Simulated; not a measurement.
# GdP: which magnetic order is lowest

Does GdP prefer parallel or opposed moments?

Method: PBEsol with U = 6 eV on Gd f; plane-wave spin-polarised DFT, collinear, default PAW files, self-consistent single point.

In doubt: couplings from runs with rigid moments are approximate, which bears on exchange couplings and what follows from them.

## Step 1: The structure

Symmetry: Fm-3m, No. 225, cubic system. Conventional cell: a = 5.740 Å, b = 5.740 Å, c = 5.740 Å, α = 90.00°, β = 90.00°, γ = 90.00°. Gd has 6 P at 2.87 Å nearest. Nearest to P lie 6 Gd at 2.87 Å. Farther neighbours are not listed.

## Step 2: Order 1, typed as ferro +

The first start has every moment pointing the same way.

Input file input.yaml:

```yaml
crystal:
  lattice:
    - [0.0, 2.8699375197, 2.8699375197]
    - [2.8699375197, 0.0, 2.8699375197]
    - [2.8699375197, 2.8699375197, 0.0]
  atoms:
    - { symbol: Gd, position: [0.0, 0.0, 0.0], spin: 7.0 }
    - { symbol: P, position: [0.5, 0.5, 0.5] }
magnetization:
  spin_polarized: true
kpoints:
  mp_grid: { grid: [10, 10, 10] }
hamiltonian:
  xc: pbesol
  hubbard: { sites: [{ species: Gd, l: f, u_eff: 6.0 }] }
scf:
  occupations: { method: fermi_dirac, width: 0.1 }
  lower_state_search: "off"
checkpoint:
  write: ground.run
  compress: false
  write_wavefunctions: false
  write_every: 100000
```

On the command line:

```
> dft run input.yaml --threads 2 --pin off --max-ram 5120MiB --backend cpu --events-out ev --progress --plain --runs-dir out
```

Numbers of over 12 decimals in the logs are rounded to 6 here.

Output:

```text
Gd: projections on atomic orbitals take those of the free atom [Kr 4d10] 4f7 5s2 5p6 5d1 6s2, of charge +0.00 (hamiltonian.pseudopotentials.projection_atoms); the dataset's partial waves leave at most 2.5e-4 of an orbital's norm unspanned inside its sphere
P: projections on atomic orbitals take those of the free atom [Ne] 3s2 3p3, of charge +0.00 (hamiltonian.pseudopotentials.projection_atoms); the dataset's partial waves leave at most 1.0e-7 of an orbital's norm unspanned inside its sphere
Engine: dft, aarch64-unknown-linux-gnu
Pseudopotentials: kind: paw
Pseudopotential: Gd, paw, valence charge 18, recommended cutoff 420 eV (normal), Gd.paw
Pseudopotential: P, paw, valence charge 5, recommended cutoff 420 eV (normal), P.paw
Functional definition: PBEsol
  exchange = pbesol_x
  correlation = pbesol_c
Crystal: 2 atoms, lattice volume = 47.277 Å³
Basis set: ecut = 420 eV, 941 PW (Γ)
Bands: 19, of which v1, the nominal top of the filled ones, is band 12 counted from 1 (11 counted from 0)
Symmetry: 48 space group operations
Space group: Fm-3m (ITA 225), of the structure as read, at distance tolerance 3.6e-5 Å
Magnetic group: BNS 225.116 (UNI 1618), of the structure as read, at distance tolerance 3.6e-5 Å
k-points: 47 of 1000
Non-local potential: Gd, projectors of the file, l = 0: 3, l = 1: 2, l = 2: 2, l = 3: 3
Non-local potential: P, projectors of the file, l = 0: 2, l = 1: 2, l = 2: 2
PAW form: soft (Blöchl's): semilocal exchange-correlation on the pseudo side does not see the compensation charge
PAW frozen core: Gd, regenerated for the run's functional, and the local potential with it (the file was generated under x = pbe(κ = 0.804, μ = 0.219515), c = pbe(β = 0.066725))
PAW frozen core: P, regenerated for the run's functional, and the local potential with it (the file was generated under x = pbe(κ = 0.804, μ = 0.219515), c = pbe(β = 0.066725))
PAW one-centre angular grid: Gd, 590 points (default); XC on 64 Gauss nodes
PAW one-centre angular grid: P, 110 points (default); XC on 64 Gauss nodes
Initial density: superposition of atomic densities (chi_scale 0.1, normalization cell, long waves kept (reshape's long-wave potential 0.00 eV rms))
Starting moments: Σ|m| = 7 μB on 1 of 2 sites
Initial wavefunctions: pseudopotential atomic-orbital guess
Functional: x = pbesol(κ = 0.804, μ = 0.123457), c = pbesol(β = 0.046)
SCF iter   1: F=—  HF=-9968.156428 eV  |F-HF|=—  |Δ(HF+E_count)|=         —  Δρ=2.47e-1 (↑2.02e-1 ↓2.47e-1)  dr2=1.03e0  dr2_m=2.18e1  M=7.057 μB ∫|m|=7.392 μB  β_m=1.00  ethr=3.10e-3  ⟨swp⟩=5.8  Hψ=8688  notcnv=0
preconditioner: auto → Kerker (q_TF=auto, 2.420 Å⁻¹)  [metal: Δε(μ)=0.110 eV  Ē_g=12.929 eV  σ=0.100 eV  W_gap=0.25  n_scr=14 (ndim 8)  ℏωp=24.7 eV  f_vac=0.000  D(μ)=0.29/eV (n_scr^D=0)]
spin=Collinear: Kerker preconditioning applied to the charge; magnetization (m = ρ↑ − ρ↓) channel mixes plain (no charge-response kernel on spin).
SCF iter   2: F=—  HF=-9964.686161 eV  |F-HF|=—  |Δ(HF+E_count)|=    3.47e0  Δρ=3.09e-2 (↑1.18e-2 ↓3.09e-2)  dr2=4.11e-1  dr2_m=1.23e-1  M=7.003 μB ∫|m|=7.290 μB  β_m=1.00  ethr=3.10e-3  ⟨swp⟩=2.4  Hψ=4334  notcnv=0  defer=104
SCF iter   3: F=—  HF=-9967.601186 eV  |F-HF|=—  |Δ(HF+E_count)|=    2.92e0  Δρ=4.73e-3 (↑4.63e-3 ↓4.73e-3)  dr2=2.83e-2  dr2_m=3.65e-4  M=6.999 μB ∫|m|=7.240 μB  β_m=0.30  ethr=1.79e-3  ⟨swp⟩=2.4  Hψ=3591  notcnv=0  defer=104
SCF iter   4: F=—  HF=-9969.475606 eV  |F-HF|=—  |Δ(HF+E_count)|=    1.87e0  Δρ=2.51e-3 (↑2.51e-3 ↓2.50e-3)  dr2=2.64e-3  dr2_m=1.66e-3  M=7.000 μB ∫|m|=7.235 μB  β_m=1.00  ethr=1.23e-4  ⟨swp⟩=2.8  Hψ=4188  notcnv=0  defer=104
SCF iter   5: F=—  HF=-9970.310614 eV  |F-HF|=—  |Δ(HF+E_count)|=   8.35e-1  Δρ=1.96e-3 (↑1.96e-3 ↓1.83e-3)  dr2=2.09e-3  dr2_m=3.71e-4  M=7.001 μB ∫|m|=7.225 μB  β_m=1.00  ethr=1.15e-5  ⟨swp⟩=2.3  Hψ=3313  notcnv=0  defer=103
SCF iter   6: F=—  HF=-9970.710645 eV  |F-HF|=—  |Δ(HF+E_count)|=   4.00e-1  Δρ=1.03e-3 (↑8.15e-4 ↓1.03e-3)  dr2=3.72e-4  dr2_m=1.72e-4  M=7.001 μB ∫|m|=7.220 μB  β_m=0.30  ethr=9.08e-6  ⟨swp⟩=2.2  Hψ=3219  notcnv=0  defer=101
Mixer restart at iter 6: flushing history
spin-set hold released at iteration 6 (site moments contracting): the magnetisation degrees of freedom join the quasi-Newton model from the next iteration; the mixer history was flushed
SCF iter   7: F=—  HF=-9970.902283 eV  |F-HF|=—  |Δ(HF+E_count)|=   1.92e-1  Δρ=1.35e-3 (↑6.99e-4 ↓1.35e-3)  dr2=5.43e-4  dr2_m=2.66e-4  M=7.001 μB ∫|m|=7.219 μB  β_m=0.65  ethr=1.62e-6  ⟨swp⟩=2.0  Hψ=3380  notcnv=0  defer=98
SCF iter   8: F=—  HF=-9971.093542 eV  |F-HF|=—  |Δ(HF+E_count)|=   1.91e-1  Δρ=1.49e-3 (↑1.49e-3 ↓3.59e-4)  dr2=4.94e-4  dr2_m=3.67e-4  M=7.001 μB ∫|m|=7.215 μB  β_m=0.59  ethr=1.62e-6  ⟨swp⟩=3.6  Hψ=4126  notcnv=0  defer=98
SCF iter   9: F=—  HF=-9971.093068 eV  |F-HF|=—  |Δ(HF+E_count)|=   4.74e-4  Δρ=3.88e-4 (↑3.88e-4 ↓3.33e-4)  dr2=1.66e-6  dr2_m=5.59e-5  M=7.001 μB ∫|m|=7.216 μB  β_m=0.71  ethr=1.62e-6  ⟨swp⟩=2.1  Hψ=3277  notcnv=0  defer=94
SCF iter  10: F=—  HF=-9971.093131 eV  |F-HF|=—  |Δ(HF+E_count)|=   6.28e-5  Δρ=1.78e-4 (↑1.78e-4 ↓8.38e-5)  dr2=3.95e-6  dr2_m=7.09e-6  M=7.001 μB ∫|m|=7.216 μB  β_m=0.86  ethr=7.22e-9  ⟨swp⟩=2.6  Hψ=2995  notcnv=0  defer=93
SCF iter  11: F=—  HF=-9971.093135 eV  |F-HF|=—  |Δ(HF+E_count)|=   4.32e-6  Δρ=1.59e-5 (↑1.59e-5 ↓8.24e-6)  dr2=1.49e-7  dr2_m=3.27e-8  M=7.001 μB ∫|m|=7.217 μB  β_m=0.93  ethr=7.22e-9  ⟨swp⟩=2.0  Hψ=2788  notcnv=0  defer=93
SCF iter  12: F=-9971.093135 eV  HF=-9971.093135 eV  |F-HF|=9.33e-10  |Δ(HF+E_count)|=   3.25e-9  Δρ=2.24e-6 (↑1.81e-6 ↓2.24e-6)  dr2=3.10e-9  dr2_m=9.21e-10  M=7.001 μB ∫|m|=7.217 μB  ethr=4.35e-10  ⟨swp⟩=7.9  Hψ=7260  notcnv=0
SCF 1 converged in 12 iterations: F = -9971.093135 eV  dr2 = 3.10e-9
  greatest PAW one-centre occupation: 0.998 electrons in one spin orbital (limit 2), on the Gd atom at site 0 (counted from 0), in its partial waves of l = 0
SCF converged after 12 iterations
Magnetization: 7.0012 μB (15.0006 up, 7.9994 down)
Absolute magnetization: 7.2166 μB (∫|ρ↑−ρ↓|, with the PAW one-centre terms)
Spin contamination: 0.0280 ħ² per cell (⟨S²⟩ above its minimum at these occupations)
Per-site moments (μB) at R_I (Å): [(7.008670, 1.183849), (-0.100475, 1.183849)]
Free energy (F): -9971.093135 eV
Harris-Foulkes:  -9971.093135 eV  (|F-HF|=9.33e-10)
Internal energy: -9971.085270 eV  (E = F + TS)
E sigma→0 (E₀):  -9971.089203 eV
Entropy (-TS):   -0.007865 eV (-3.932 meV/atom)
Fermi energy:    10.873253 eV
--- Per-component energies (eV) ---
  E_band       = -44.433448
  E_kinetic    = 474.924098
  E_local      = -2250.128311  (includes V_loc(G=0)·N_el)
  E_nonlocal   = 322.077000
  E_hartree    = 927.748612
  E_xc         = -294.271344
  E_vxc        = -315.148120  (∫ρ·V_xc dr)
  E_hubbard    = 0.092279  (on-site DFT+U / exact-exchange correction)
  E_vhub       = -20.878955  (the Hubbard potential's part of the band-sum identity)
  E_paw        = -6899.081845  (= ΣΔE_a)
  E_vpaw       = -110.777844  (= ΣTr[D̂ρ^β])
  E_aug_tail   = 0.000003  (compensation charges beyond the density's cutoff)
  E_ewald      = -2253.153029
  E_core_change = 0.707267  (= ΣΔE_core)
  E_smearing   = -0.007865  (= −TS)
  E_closure    = 0.000000  (closes the sum)
  Σ components = -9971.093135   (vs F -9971.093135, Δ=0.00e0)
Occupation matrices written to <dir>
```

Run time: 3.6 s. Hardware: 2 threads of Arm Neoverse V2, shared host; peak memory 0.37 GiB; 6.3 s of CPU time.

Site moment by atom:

| atom | site moment (μB) |
| --- | --- |
| Gd1 | 7.01 |
| P2 | -0.10 |

The run ends ferromagnetic, with moments up to 7.01 μB.

## Step 3: Start 2: antiferro q=(0,1/2,1/2) +−

Wavevectors q are in fractions of the reciprocal vectors of the first cell as typed.

Now an order with opposed moments, at the same cutoff and smearing.

This order needs a doubled cell of 4 atoms.

input.yaml, the sections that differ from step 2:

```yaml
crystal:
  lattice:
    - [0.0, 2.8699375197, 2.8699375197]
    - [5.7398750394, 0.0, 5.7398750394]
    - [5.7398750394, 2.8699375197, 2.8699375197]
  atoms:
    - { symbol: Gd, position: [0.0, 0.0, 0.0], spin: 7.0 }
    - { symbol: Gd, position: [0.0, 0.5, 0.0], spin: -7.0 }
    - { symbol: P, position: [0.5, 0.0, 0.5] }
    - { symbol: P, position: [0.5, 0.5, 0.5] }
kpoints:
  mp_grid: { grid: [10, 5, 10] }
# magnetization, hamiltonian, scf, checkpoint: as in step 2
```

Output:

```text
basis.fft_grid_basis auto: the FFT boxes are laid along the combinations [[1, 0, 0], [0, 1, -1], [-1, 0, 1]] of the cell's own vectors, 4.059, 4.059 and 5.740 Å long. The dense box has 30×30×40 points. Along the cell's own vectors, as sized, it would have 30×60×48, 2.40 times as many. basis.fft_grid_basis: typed keeps the cell's own vectors: state it where this run's energies or levels are differenced outside the engine with another run's, or held beside a run that keeps those vectors.
[...]
Crystal: 4 atoms, lattice volume = 94.553 Å³
Basis set: ecut = 420 eV, 1875 PW (Γ), FFT grids on a1, a2−a3, −a1+a3
Bands: 36, of which v1, the nominal top of the filled ones, is band 23 counted from 1 (22 counted from 0)
Symmetry: 16 space group operations
[...]
k-points: 63 of 500
[...]
Starting moments: Σ|m| = 14 μB on 2 of 4 sites
Starting magnetic order: antiferromagnet; a translation exchanges its spin sublattices: spin-degenerate at every k-point
[...]
SCF iter   1: F=—  HF=-19936.573635 eV  |F-HF|=—  |Δ(HF+E_count)|=         —  Δρ=2.26e-1 (↑2.26e-1 ↓2.26e-1)  dr2=1.96e0  dr2_m=4.37e1  M=0.000 μB ∫|m|=14.667 μB  β_m=1.00  ethr=3.10e-3  ⟨swp⟩=6.0  Hψ=9904  notcnv=0  defer=11
[...]
SCF iter  10: F=—  HF=-19942.138643 eV  |F-HF|=—  |Δ(HF+E_count)|=   4.76e-2  Δρ=8.37e-4 (↑8.37e-4 ↓8.37e-4)  dr2=7.67e-5  dr2_m=5.83e-4  M=0.000 μB ∫|m|=14.344 μB  β_m=0.30  ethr=3.76e-8  ⟨swp⟩=3.2  Hψ=5653  notcnv=0  defer=153
[...]
spin-set hold released at iteration 10 (settled: charge residual and site-moment steps within their bounds): the magnetisation degrees of freedom join the quasi-Newton model from the next iteration; the mixer history was flushed
SCF iter  11: F=—  HF=-19942.162399 eV  |F-HF|=—  |Δ(HF+E_count)|=   2.38e-2  Δρ=6.73e-4 (↑6.73e-4 ↓6.73e-4)  dr2=1.22e-5  dr2_m=3.88e-4  M=0.000 μB ∫|m|=14.343 μB  β_m=0.65  ethr=3.76e-8  ⟨swp⟩=3.0  Hψ=4775  notcnv=0  defer=156
[...]
SCF iter  16: F=-19942.186421 eV  HF=-19942.186421 eV  |F-HF|=4.62e-10  |Δ(HF+E_count)|=   4.34e-9  Δρ=7.30e-7 (↑7.30e-7 ↓7.30e-7)  dr2=1.09e-9  dr2_m=2.76e-10  M=0.000 μB ∫|m|=14.343 μB  ethr=7.54e-11  ⟨swp⟩=1.0  Hψ=6109  notcnv=0
SCF 1 converged in 16 iterations: F = -19942.186421 eV  dr2 = 1.09e-9
[...]
SCF converged after 16 iterations
an eigenvalue changed by more than its tolerance at an iteration that met the thresholds in force, so the SCF went on 1 time: the last check found none over its tolerance
Magnetization: 0.0000 μB (23.0000 up, 23.0000 down)
Absolute magnetization: 14.3427 μB (∫|ρ↑−ρ↓|, with the PAW one-centre terms)
[...]
Per-site moments (μB) at R_I (Å): [(7.015317, 1.183849), (-7.015317, 1.183849), (0.039032, 1.183849), (-0.039032, 1.183849)]
Free energy (F): -19942.186421 eV
[...]
Internal energy: -19942.170204 eV  (E = F + TS)
E sigma→0 (E₀):  -19942.178312 eV
Entropy (-TS):   -0.016217 eV (-4.054 meV/atom)
Fermi energy:    10.872787 eV
[...]
Occupation matrices written to <dir>
```

The job ended after 12 s (2 threads; peak memory 0.63 GiB).

Site moment by atom:

```csv
atom,site moment (μB)
Gd1,7.02
Gd2,-7.02
P3,0.04
P4,-0.04
```

The run ends antiferromagnetic, with moments up to 7.02 μB.

## Step 4: Run 3 (antiferro q=(0,0,1/2) +−)

A self-consistent run from these starting moments shows which magnetic state they lead to.

The cell is doubled to 4 atoms to hold this order.

This run holds the same structure in another cell (b 8.117 → 4.059 Å, c 7.030 → 8.117 Å, α 30.0 → 60.0°, β 54.7 → 60.0°).

input.yaml, the sections that differ from step 3:

```yaml
crystal:
  lattice:
    - [0.0, 2.8699375197, 2.8699375197]
    - [2.8699375197, 0.0, 2.8699375197]
    - [5.7398750394, 5.7398750394, 0.0]
  atoms:
    - { symbol: Gd, position: [0.0, 0.0, 0.0], spin: 7.0 }
    - { symbol: Gd, position: [0.0, 0.0, 0.5], spin: -7.0 }
    - { symbol: P, position: [0.5, 0.5, 0.25] }
    - { symbol: P, position: [0.5, 0.5, 0.75] }
kpoints:
  mp_grid: { grid: [10, 10, 5] }
# magnetization, hamiltonian, scf, checkpoint: as in step 3
```

Output:

```text
[...]
Crystal: 4 atoms, lattice volume = 94.553 Å³
Basis set: ecut = 420 eV, 1853 PW (Γ)
Bands: 36, of which v1, the nominal top of the filled ones, is band 23 counted from 1 (22 counted from 0)
Symmetry: 12 space group operations
[...]
k-points: 58 of 500
[...]
Starting moments: Σ|m| = 14 μB on 2 of 4 sites
[...]
Per-site moments (μB) at R_I (Å): [(7.026266, 1.183849), (-7.026266, 1.183849), (-2.0268215485751788e-17, 1.183849), (-1.846319325659216e-18, 1.183849)]
Free energy (F): -19942.193368 eV
[...]
Internal energy: -19942.176862 eV  (E = F + TS)
E sigma→0 (E₀):  -19942.185115 eV
Entropy (-TS):   -0.016506 eV (-4.127 meV/atom)
Fermi energy:    10.877210 eV
[...]
Occupation matrices written to <dir>
[key lines of the parts left out:]
SCF converged after 11 iterations
Magnetization: 0.0000 μB (23.0000 up, 23.0000 down)
```

Run time: 7.1 s. Hardware: 2 threads; peak memory 0.62 GiB.

Site moment by atom:

```
atom  site moment (μB)
 Gd1              7.03
 Gd2             -7.03
  P3              0.00
  P4              0.00
```

The run ends antiferromagnetic, with moments up to 7.03 μB, 1.77 meV an atom below the first run in free energy.

## Step 5: Energies of the orders

Lowest of the starts tried; no proof of the ground state. Ranking, by row:

| typed order | final state | order kept | energy over the lowest (meV an atom) | energy (meV a magnetic atom) | largest moment (μB) | net moment (μB a cell) | atoms |
| --- | --- | --- | --- | --- | --- | --- | --- |
| antiferro q=(0,0,1/2) +- | antiferromagnetic | yes | 0 | 0 | 7.026 | 0 | 4 |
| antiferro q=(0,1/2,1/2) +- | antiferromagnetic | yes | 1.737 | 3.473 | 7.015 | 0 | 4 |
| ferro + | ferromagnetic | yes | 1.774 | 3.549 | 7.009 | 7.001 | 2 |

## Step 6: Check by the couplings

Couplings from a run on the lowest state (rigid moments), the nearest shells, then any above a tenth of the largest J:

```csv
pair,distance (Å),mean J (meV),range within the shell (meV)
Gd–Gd,4.06,0.00158,0.030
Gd–Gd,5.74,-0.352,0
Gd–Gd,7.03,-0.0216,0
Gd–Gd,8.12,0.0152,0
Gd–Gd,9.08,-0.0136,0
Gd–Gd,9.94,0.00168,0
```

With E = −Σ J e·e over ordered pairs, summed pair by pair out to 10.74 Å, the orders cost (meV a magnetic atom):

```csv
typed order,self-consistent,from the couplings
"antiferro q=(0,0,1/2) +-",0.0,0.0
"antiferro q=(0,1/2,1/2) +-",3.5,4.0
ferro +,3.5,5.4
```

## Step 7: Outcome

- lowest state found: antiferromagnetic (typed antiferro q=(0,0,1/2) +−)
- largest site moment in that state: 7.03 μB
- net moment a cell in that state: 0 μB
- next state: antiferromagnetic, 3.47 meV a magnetic atom higher

In words: Of the runs that finished, the antiferromagnetic state from the start «antiferro q=(0,0,1/2) +−» lies lowest, with moments up to 7.03 μB, 3.5 meV a magnetic atom below the next, another antiferromagnetic state. The moments on Gd change by no more than 1 % between the orders, so they keep their size. The couplings rank the orders as the self-consistent runs do; the largest miss is 1.80 meV, on an order at 3.55 meV.

**Limits.** Only free energies at a smearing of 0.1 eV are compared; with states at the Fermi level the differences shift at zero width. Only 3 distinct collinear end states were compared; further patterns, canted and longer-period orders are not in the ranking. The cell is a computed entry of a database, at its computed volume; whether it is the phase that this substance takes at low temperature was not checked, so the results belong to this structure alone. The program's own search for lower states was off in the run that this rests on. The 4f shell is half filled, so it carries no orbital moment to first order.

[Logs and program files are shortened in this print: banners, set-up blocks, solver, clock and traceback lines can be left out without a mark of their own.]

[Logs are printed without paths, hosts, clocks, repeated set-up lines and the standing remarks that a program may print on its own settings, such as how far it seeks lower states.]

[Hosts, paths, dates, database ids (printed as entryN), source tags and the programs' standing remarks are cut or masked in the printed files.]

[Where a cell is said to come from a database of computed structures, the database is the Materials Project.]
